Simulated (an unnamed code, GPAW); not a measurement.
# Accuracy in the optics of CdF2 (model structure)

How far do the settings move the optical read-outs of CdF2 (model structure)? The cell was made here by substitution or stacking, whether or not such a phase is known. The cell is first relaxed with the unnamed code.

Method: DFT, LDA, plane-wave PAW (GPAW data sets), scalar-relativistic, RPA, optical limit, in GPAW 26.7.0.

## (1) Starting point

The cell holds 3 atoms: 1 Cd and 2 F. Its edges and angles: a = 3.157 Å, b = 3.155 Å, c = 28.128 Å, α = 90.0°, β = 90.0°, γ = 89.9°. All Cl replaced by F in a single layer of CdCl2. Vacuum lies along c. The height across the vacuum is the one that the program set for its solve, not the one typed.

## (2) Relaxation

The structure was built or cut out here, so it is relaxed before any spectrum is computed.

This step: DFT, LDA, plane-wave PAW, default files, scalar-relativistic, relaxation (unnamed code).

input.yaml reads:

```yaml
crystal:
  lattice:
    - [3.15743456, 0.0, 0.0]
    - [0.00502785, 3.15497897, 0.0]
    - [0.0, 0.0, 18.82076046]
  atoms:
    - { symbol: Cd, position: [0.00858746, 0.49800599, 0.50009281] }
    - { symbol: F, position: [0.0, 0.0, 0.44250487] }
    - { symbol: F, position: [0.50758646, 0.51474692, 0.55749513] }
  periodic: [true, true, false]
kpoints:
  mp_grid: { grid: [7, 7, 1] }
scf:
  occupations: { method: fermi_dirac, width: 0.05 }
hamiltonian:
  xc: lda
output:
  forces: true
  stress: true
  write_density: true
  write_potential: true
  elf: true
  volumetric_format: npy
relax:
  f_tol: 0.02
  max_steps: 50
  cell: {}
```

On the command line:

```
> dft run input.yaml --threads 1 --pin off --max-ram 4096MiB --backend cpu --events-out ev --progress --plain --runs-dir out
```

Numbers of over 12 decimals in the logs are rounded to 6 here.

Output:

```text
[...]
F+E_penalty+E_count = -9705.85320431 eV   max|allowed force component| = 4.629e-3 eV/Å   (the final SCF, on the basis selected at the relaxed cell)
  cell:  # Å, volume = 288.2451 Å³
    - [3.322705, 0.886020, 0]
    - [0.890622, 3.321566, 0]
    - [0, 0, 28.128408]
  atoms:
    - { symbol: Cd, position: [0.172100, 0.337567, 0.334574] }
    - { symbol: F, position: [-0.161198, 0.00441845, 0.299991] }
    - { symbol: F, position: [0.505271, 0.670768, 0.369150] }
[key lines of the parts left out:]
SCF converged after 6 iterations
Free energy (F): -9705.853204 eV
Fermi energy:    -6.932662 eV
P = ½ c Tr σ = 0.0021 N/m
```

Elapsed: 6.1 min, on 1 thread of Arm Neoverse V1, shared host; peak memory 0.49 GiB.

With the open boundary the program solves in a cell lengthened to 28.1 Å along the normal; volumes below are of that cell.

The steps of the relaxation (22 of 32):

| step | energy less that of the first step (eV) | largest force component (eV/Å) | volume (Å³) |
| --- | --- | --- | --- |
| 1 | 0.0000 | 3.5335 | 280.21 |
| 2 | -0.9026 | 0.8935 | 308.08 |
| 4 | -1.0062 | 0.1680 | 332.57 |
| 5 | -1.0160 | 0.1188 | 331.91 |
| 7 | -1.0416 | 0.5135 | 315.36 |
| 8 | -1.0774 | 0.1505 | 315.28 |
| 10 | -1.1739 | 0.3097 | 296.30 |
| 11 | -1.2916 | 0.4252 | 279.37 |
| 13 | -1.3682 | 0.6364 | 245.49 |
| 14 | -1.4910 | 0.2944 | 261.90 |
| 16 | -1.6304 | 0.0733 | 265.26 |
| 17 | -1.6446 | 0.0087 | 266.58 |
| 19 | -1.6453 | 0.0071 | 265.86 |
| 20* | -1.7694 | 0.0116 | 265.86 |
| 22 | -1.8843 | 0.0412 | 279.97 |
| 23 | -1.8865 | 0.0241 | 281.56 |
| 25 | -1.8868 | 0.0002 | 281.46 |
| 26 | -1.8868 | 0.0001 | 281.48 |
| 28 | -1.9376 | 0.0040 | 285.25 |
| 29 | -1.9375 | 0.0034 | 287.87 |
| 31 | -1.9440 | 0.0045 | 288.25 |
| 32* | -1.9442 | 0.0046 | 288.25 |

Relaxation steps marked * repeat the geometry before them on a plane-wave basis chosen anew for their cell, so energy and pressure can jump there. Other such steps can lie between the rows shown. Relaxation steps 7, 13 were tried and not accepted.

| cell as run | before | after | change |
| --- | --- | --- | --- |
| a (Å) | 3.157 | 3.439 | +8.9 % |
| b (Å) | 3.155 | 3.439 | +9.0 % |
| γ (°) | 89.91 | 60.06 | -33.2 % |

The atoms that moved most (Å, along periodic axes as changes of fractional coordinates times the final cell, across vacuum about the mean position):

| atom | dx | dy | dz | length |
| --- | --- | --- | --- | --- |
| F2 | -0.532 | -0.128 | 0.110 | 0.558 |
| Cd1 | 0.400 | -0.388 | -0.001 | 0.558 |
| F3 | 0.131 | 0.516 | -0.109 | 0.544 |

Final coordinates:

```xyz
3
Lattice="3.3227 0.8860 0.0000 0.8906 3.3216 0.0000 0.0000 0.0000 28.1284" Properties=species:S:1:pos:R:3
Cd    0.8725    1.2737    9.4110
F    -0.5317   -0.1281    8.4383
F     2.2763    2.6757   10.3836
```

The relaxation ends with a largest force component of 0.0046 eV/Å.

## (3) Ground state

The self-consistent density comes first; it also tells whether there is a gap, which decides the occupations and the need for a Drude term.

This step: DFT, LDA, plane-wave PAW (GPAW data sets), scalar-relativistic, ground state (GPAW 26.7.0).

The cell differs from the one that the last finished run ended in (c 28.128 → 18.821 Å).

gs.py reads:

```python
from ase import Atoms
from ase.dft.bandgap import bandgap
from gpaw import GPAW, PW, FermiDirac

atoms = Atoms(['Cd', 'F', 'F'],
              cell=[[3.322754250696, 0.886006940330, 0.000000000000],
                    [0.890635283611, 3.321516656652, 0.000000000000],
                    [0.000000000000, 0.000000000000, 18.820760460000]],
              scaled_positions=[[0.172100299300, 0.337566692400, 0.500000000000],
                                [0.838895639375, 0.004362032475, 0.448319418200],
                                [0.505304959225, 0.670771352325, 0.551680581800]],
              pbc=[True, True, False])
atoms.calc = GPAW(mode=PW(400), xc='LDA', kpts={'size': (8, 8, 1), 'gamma': True},
                  occupations=FermiDirac(0.05), maxiter=150, txt='gs.txt')
print('energy (eV)', atoms.get_potential_energy())
print('Fermi level (eV)', atoms.calc.get_fermi_level())
print('valence electrons', atoms.calc.get_number_of_electrons())
print('gap (eV)', bandgap(atoms.calc, output=None)[0])
print('direct gap (eV)', bandgap(atoms.calc, direct=True, output=None)[0])
atoms.calc.write('gs.gpw')
```

On the command line:

```
> OMP_NUM_THREADS=1 python gs.py
```

Output:

```text
__  _  _
 | _ |_)|_||  |
 |__||  | ||/\| - 26.7.0

Versions:
  Python: 3.12.14
  ASE:    3.29.0
  Numpy:  2.5.5
  Scipy:  1.18.1
  Libxc:  7.0.0

Input parameters:
  mode=PW(ecut=400.0),
  kpts=MonkhorstPack(size=(8, 8, 1), gamma=True),
  maxiter=150,
  occupations=Occupations(name='fermi-dirac', width=0.05, fixmagmom=False),
  xc=XC(name='LDA')

Diagonalizing LCAO Hamiltonian
Converting LCAO to pw mode

            F

[...]
|          6 |       -11.130 |     2.000 |
[...]
|         15 |         1.835 |     0.000 |
|         16 |         2.389 |     0.000 |

Gap: 3.724 eV
Transition (v -> c):
  (s=0, k=0, n=12, [0.00, 0.00, 0.00]) -> (s=0, k=0, n=13, [0.00, 0.00, 0.00])
No difference between direct/indirect transitions
vacuum-level: 2.120  # V

--- standard output ---
energy (eV) -10.057991
Fermi level (eV) -5.159877
valence electrons 26.0
gap (eV) 3.723678
direct gap (eV) 3.723678
[key lines of the parts left out:]
Converged in 9 steps
Free energy:     -10.057991
dipole moment: (-6.080808, -11.934443, -0.000048)  # |e|*Ang
```

This step gave:

| Property | Result |
| --- | --- |
| energy | -10.06 eV |
| Fermi energy | -5.160 eV |
| gap on the k-mesh | 3.724 eV |
| direct gap on the mesh | 3.724 eV |
| electrons | 26 |

There is a gap, 3.72 eV on this mesh (points off the mesh can give less), so no carriers' term is needed.

## (4) Bands for the response

At the fixed density, many empty bands are solved on the mesh of the response, since the spectrum sums over them.

This step: DFT, LDA, plane-wave PAW (GPAW data sets), scalar-relativistic, bands at fixed density (GPAW 26.7.0).

nscf.py reads:

```python
from ase.dft.bandgap import bandgap
from gpaw import GPAW, FermiDirac

calc = GPAW('gs.gpw').fixed_density(kpts={'size': (24, 24, 1), 'gamma': True}, nbands=54, convergence={'bands': 48},
                                    occupations=FermiDirac(0.001), txt='nscf.txt')
print('gap (eV)', bandgap(calc, output=None)[0])
print('direct gap (eV)', bandgap(calc, direct=True, output=None)[0])
print('top band over the Fermi level (eV)', min(calc.get_eigenvalues(kpt=k)[47] for k in range(len(calc.get_ibz_k_points()))) - calc.get_fermi_level())
calc.write('full.gpw', mode='all')
```

On the command line:

```
> OMP_NUM_THREADS=1 python nscf.py
```

Output:

```text
Diagonalizing LCAO Hamiltonian
Converting LCAO to pw mode
convergence criteria:
- Maximum integral of absolute [eigenst]ate change: 4e-08 eV^2 / valence electron
maximum number of iterations: 150

SCF iterations
|iter     |      energy | eigst |  dens |
|iter:   1||             | +3.42 |       |
|iter:   2||             | +2.04 |       |
|iter:   3||             | +1.01 |       |
[...]
|iter:  13||             | -6.55 |       |
|iter:  14||             | -7.09 |       |
|iter:  15||             | -7.64c|       |
SCF steps: 15
  __  _  _
 | _ |_)|_||  |
 |__||  | ||/\| - 26.7.0

Versions:
  Python: 3.12.14
  ASE:    3.29.0
  Numpy:  2.5.5
  Scipy:  1.18.1
  Libxc:  7.0.0

Input parameters:
  mode=PW(ecut=400.0),
  convergence={'bands': 48},
  gpts=array([16, 16, 90]),
  kpts=MonkhorstPack(size=(24, 24, 1), gamma=True),
  maxiter=150,
  nbands=54,
  occupations=Occupations(name='fermi-dirac', width=0.001, fixmagmom=False),
  parallel={},
  xc=XC(name='LDA')

--- standard output ---
gap (eV) 3.723678
direct gap (eV) 3.723678
top band over the Fermi level (eV) 22.438548
```

## (5) Dielectric function, RPA

Transitions between filled and empty bands, summed over the zone, give the optical response, so mesh, band count and broadening shape it.

The induced potential is part of this response.

This step: DFT, LDA, plane-wave PAW (GPAW data sets), scalar-relativistic, RPA, optical limit (GPAW 26.7.0).

df.py reads:

```python
from gpaw.response.df import DielectricFunction

df = DielectricFunction('full.gpw', frequencies={'type': 'nonlinear', 'domega0': 0.03, 'omega2': 8},
                        ecut=50,
                        eta=0.2,
                        nbands=48,
                        truncation='2D',
                        txt='df.txt')
for direction in ['x', 'y', 'z']:
    df.get_polarizability(xc='RPA', direction=direction, filename=f'df_{direction}.csv')
```

On the command line:

```
> OMP_NUM_THREADS=1 python df.py
```

Output:

```text
Using integrator: PointIntegrator
NonLinearFrequencyDescriptor(from 0.000 to 46.898 eV, 457 points)
Nonperiodic BCs:  [False False  True]
Using integrator: PointIntegrator
NonLinearFrequencyDescriptor(from 0.000 to 46.898 eV, 457 points)
Nonperiodic BCs:  [False False  True]

Calculating chi0 body with:
    Ground state adapter containing:
    Number of spins: 1
    Number of kpoints: 576
    Number of irreducible kpoints: 290
    Number of completely occupied states: 13
    Number of partially occupied states: 13

    Linear response parametrization:
    q_c: [0.0, 0.0, 0.0]
[...]
Calculating chi0 optical extensions with:
    Ground state adapter containing:
    Number of spins: 1
    Number of kpoints: 576
    Number of irreducible kpoints: 290
    Number of completely occupied states: 13
    Number of partially occupied states: 13

    Linear response parametrization:
    Number of frequency points: 457
    Planewave cutoff: 50.0
    Number of bands: 48
    Number of planewaves: 123
    Broadening (eta): 0.2
Integrating chi0 head and wings.

Symmetries of q_c:
    Direct symmetries (Uq -> q): 1
    Indirect symmetries (TUq -> q): 1
In total 2 allowed symmetries.

290 groups of equivalent kpoints. 49.652778% reduction.

Integral kind: spectral function wings
```

Read-outs, printed or worked out from the files:

```
static polarisability along x : 0.5167 Å
strongest absorbance peak     : 15.32 eV
peak absorbance               : 5.777 %
```

Values under the direct gap are tails of Lorentzian lines. Table of absorbance of the free sheet, E ∥ x or y by photon energy; read off at these points:

| photon energy (eV) | absorbance of the free sheet, E ∥ x or y (%) |
| --- | --- |
| 0.50 | 4.5e-4 |
| 1.00 | 0.00187 |
| 1.50 | 0.00447 |
| 2.00 | 0.00869 |
| 2.50 | 0.0155 |
| 3.00 | 0.0271 |
| 3.50 | 0.0515 |
| 4.00 | 0.137 |
| 4.50 | 0.290 |
| 5.00 | 0.576 |
| 5.50 | 1.88 |
| 6.00 | 2.22 |
| 6.50 | 2.20 |
| 7.00 | 2.40 |
| 7.50 | 2.70 |
| 8.00 | 2.53 |
| 8.50 | 2.59 |
| 9.00 | 3.12 |
| 9.50 | 5.11 |
| 10.00 | 5.01 |
| 10.50 | 3.61 |
| 11.00 | 2.84 |
| 11.50 | 2.67 |
| 12.00 | 3.36 |
| 12.50 | 3.73 |
| 12.83 | 4.36 |
| 13.00 | 4.04 |
| 13.50 | 4.13 |
| 13.69 | 4.28 |
| 14.00 | 3.70 |
| 14.50 | 3.83 |
| 15.00 | 4.73 |
| 15.34 | 5.77 |
| 15.50 | 5.47 |
| 16.00 | 4.95 |
| 16.50 | 4.33 |
| 17.00 | 3.80 |
| 17.50 | 3.26 |
| 18.00 | 3.19 |
| 18.50 | 3.03 |
| 19.00 | 2.99 |
| 19.50 | 3.12 |
| 20.00 | 3.24 |
| 20.50 | 2.93 |
| 21.00 | 3.04 |
| 21.50 | 3.32 |
| 21.75 | 3.38 |
| 22.00 | 3.26 |

## (6) Scissors of 2 eV

A scissors shift moves all empty bands up rigidly, as a cheap stand-in for the quasiparticle correction.

Edit df.py of step 5 so:

```diff
@@ -7,4 +7,5 @@
                         truncation='2D',
+                        eshift=2,
                         txt='df.txt')
-for direction in ['x', 'y', 'z']:
+for direction in ['x']:
     df.get_polarizability(xc='RPA', direction=direction, filename=f'df_{direction}.csv')
```

On the command line:

```
> OMP_NUM_THREADS=1 python df.py
```

Output:

```text
Using integrator: PointIntegrator
NonLinearFrequencyDescriptor(from 0.000 to 46.898 eV, 457 points)
Nonperiodic BCs:  [False False  True]
Using integrator: PointIntegrator
NonLinearFrequencyDescriptor(from 0.000 to 46.898 eV, 457 points)
Nonperiodic BCs:  [False False  True]

Calculating chi0 body with:
    Ground state adapter containing:
    Number of spins: 1
    Number of kpoints: 576
    Number of irreducible kpoints: 290
    Number of completely occupied states: 13
    Number of partially occupied states: 13

    Linear response parametrization:
    q_c: [0.0, 0.0, 0.0]
[...]
Calculating chi0 optical extensions with:
    Ground state adapter containing:
    Number of spins: 1
    Number of kpoints: 576
    Number of irreducible kpoints: 290
    Number of completely occupied states: 13
    Number of partially occupied states: 13

    Linear response parametrization:
    Number of frequency points: 457
    Planewave cutoff: 50.0
    Number of bands: 48
    Number of planewaves: 123
    Broadening (eta): 0.2
Integrating chi0 head and wings.

Symmetries of q_c:
    Direct symmetries (Uq -> q): 1
    Indirect symmetries (TUq -> q): 1
In total 2 allowed symmetries.

290 groups of equivalent kpoints. 49.652778% reduction.

Integral kind: spectral function wings
```

This step gave:

| Quantity | Value |
| --- | --- |
| static polarisability along x | 0.4284 Å |
| strongest absorbance peak | 17.32 eV |
| peak absorbance | 6.490 % |

The runs together. The absorbance of the free sheet by photon energy; read off at these points:

| photon energy (eV) | base run (%) | scissors of 2 eV (%) |
| --- | --- | --- |
| 0.50 | 4.5e-4 | 2.2e-4 |
| 1.00 | 0.00187 | 8.9e-4 |
| 1.50 | 0.00447 | 0.00205 |
| 2.00 | 0.00869 | 0.00381 |
| 2.50 | 0.0155 | 0.00630 |
| 3.00 | 0.0271 | 0.00978 |
| 3.50 | 0.0515 | 0.0146 |
| 4.00 | 0.137 | 0.0216 |
| 4.50 | 0.290 | 0.0321 |
| 5.00 | 0.576 | 0.0492 |
| 5.50 | 1.88 | 0.0851 |
| 6.00 | 2.22 | 0.209 |
| 6.50 | 2.20 | 0.422 |
| 7.00 | 2.40 | 0.809 |
| 7.50 | 2.70 | 2.55 |
| 8.00 | 2.53 | 2.94 |
| 8.50 | 2.59 | 2.86 |
| 9.00 | 3.12 | 3.07 |
| 9.50 | 5.11 | 3.40 |
| 10.00 | 5.01 | 3.15 |
| 10.50 | 3.61 | 3.18 |
| 11.00 | 2.84 | 3.80 |
| 11.50 | 2.67 | 6.12 |
| 12.00 | 3.36 | 5.95 |
| 12.50 | 3.73 | 4.28 |
| 12.83 | 4.36 | 3.56 |
| 13.00 | 4.04 | 3.34 |
| 13.50 | 4.13 | 3.13 |
| 13.69 | 4.28 | 3.56 |
| 14.00 | 3.70 | 3.90 |
| 14.50 | 3.83 | 4.31 |
| 15.00 | 4.73 | 4.66 |
| 15.34 | 5.77 | 4.43 |
| 15.50 | 5.47 | 4.72 |
| 16.00 | 4.95 | 4.22 |
| 16.50 | 4.33 | 4.35 |
| 17.00 | 3.80 | 5.35 |
| 17.28 | 3.39 | 6.47 |
| 17.50 | 3.26 | 6.15 |
| 18.00 | 3.19 | 5.54 |
| 18.50 | 3.03 | 4.85 |
| 19.00 | 2.99 | 4.25 |
| 19.50 | 3.12 | 3.63 |
| 20.00 | 3.24 | 3.54 |
| 20.50 | 2.93 | 3.36 |
| 21.00 | 3.04 | 3.31 |
| 21.50 | 3.32 | 3.43 |
| 21.75 | 3.38 | 3.59 |
| 22.00 | 3.26 | 3.56 |

The static polarisability goes from 0.517 to 0.428 Å and the strongest peak goes from 15.3 to 17.3 eV.

## (7) Another setting tried

In this try the input is made faulty on purpose, to show what that does.

Edit df.py of step 6 so:

```diff
@@ -3,3 +3,3 @@
 df = DielectricFunction('full.gpw', frequencies={'type': 'nonlinear', 'domega0': 0.03, 'omega2': 8},
-                        ecut=50,
+                        ecut=1,
                         eta=0.2,
@@ -7,3 +7,2 @@
                         truncation='2D',
-                        eshift=2,
                         txt='df.txt')
```

On the command line:

```
> OMP_NUM_THREADS=1 python df.py
```

Output:

```text
Using integrator: PointIntegrator
NonLinearFrequencyDescriptor(from 0.000 to 46.898 eV, 457 points)
Nonperiodic BCs:  [False False  True]
Using integrator: PointIntegrator
NonLinearFrequencyDescriptor(from 0.000 to 46.898 eV, 457 points)
Nonperiodic BCs:  [False False  True]

Calculating chi0 body with:
    Ground state adapter containing:
    Number of spins: 1
    Number of kpoints: 576
    Number of irreducible kpoints: 290
    Number of completely occupied states: 13
    Number of partially occupied states: 13

    Linear response parametrization:
    q_c: [0.0, 0.0, 0.0]
    Number of frequency points: 457
    Planewave cutoff: 1.0
    Number of bands: 48
    Number of planewaves: 3
    Broadening (eta): 0.2

Integrating chi0 body.

Symmetries of q_c:
    Direct symmetries (Uq -> q): 1
    Indirect symmetries (TUq -> q): 1
In total 2 allowed symmetries.

290 groups of equivalent kpoints. 49.652778% reduction.

Integral kind: spectral function

Calculating chi0 optical extensions with:
    Ground state adapter containing:
    Number of spins: 1
    Number of kpoints: 576
    Number of irreducible kpoints: 290
    Number of completely occupied states: 13
    Number of partially occupied states: 13

    Linear response parametrization:
    Number of frequency points: 457
    Planewave cutoff: 1.0
    Number of bands: 48
    Number of planewaves: 3
    Broadening (eta): 0.2
Integrating chi0 head and wings.

Symmetries of q_c:
    Direct symmetries (Uq -> q): 1
    Indirect symmetries (TUq -> q): 1
In total 2 allowed symmetries.

290 groups of equivalent kpoints. 49.652778% reduction.

Integral kind: spectral function wings
```

The run finished. A setting was moved off its sound value on purpose, so it serves as a test and not as the result.

The fault put into the input: a local-field cutoff so low that hardly any G vector is left.

The cure is to go back to the base run's input.

The static polarisability goes from 0.517 to 0.530 Å and the strongest peak stays at 15.3 eV.

The absorbance of the free sheet has structure finer than the step of the table below, so its rows give means over 1 eV, whole bins alone (the curve runs from 0 to 22.3 eV). Peaks (eV: height): sound run 9.5: 5.19, 12.8: 4.37, 15.3: 5.77; this run 9.5: 5.40, 15.2: 6.17.

The runs together. The absorbance of the free sheet by photon energy; means over each step:

| photon energy (eV) | sound run (%) | this run (%) |
| --- | --- | --- |
| 1 | 0.00207 | 0.00212 |
| 2 | 0.00911 | 0.00934 |
| 3 | 0.0291 | 0.0297 |
| 4 | 0.148 | 0.149 |
| 5 | 0.765 | 0.780 |
| 6 | 2.17 | 2.21 |
| 7 | 2.43 | 2.48 |
| 8 | 2.58 | 2.67 |
| 9 | 3.45 | 3.60 |
| 10 | 4.69 | 4.74 |
| 11 | 2.88 | 2.92 |
| 12 | 3.28 | 3.53 |
| 13 | 4.02 | 4.33 |
| 14 | 3.91 | 4.29 |
| 15 | 4.81 | 5.24 |
| 16 | 4.89 | 5.07 |
| 17 | 3.78 | 3.81 |
| 18 | 3.16 | 3.21 |
| 19 | 3.04 | 3.14 |
| 20 | 3.16 | 3.17 |
| 21 | 3.06 | 3.05 |

(Continued in part 2 of 2.)

[Machine, clock and banner lines and Python warnings are left out of the logs.]

[Logs are printed without paths, hosts, clocks, repeated set-up lines and the standing remarks that a program may print on its own settings, such as how far it seeks lower states.]

[Hosts, paths, dates, database ids (printed as entryN), source tags and the programs' standing remarks are cut or masked in the printed files.]
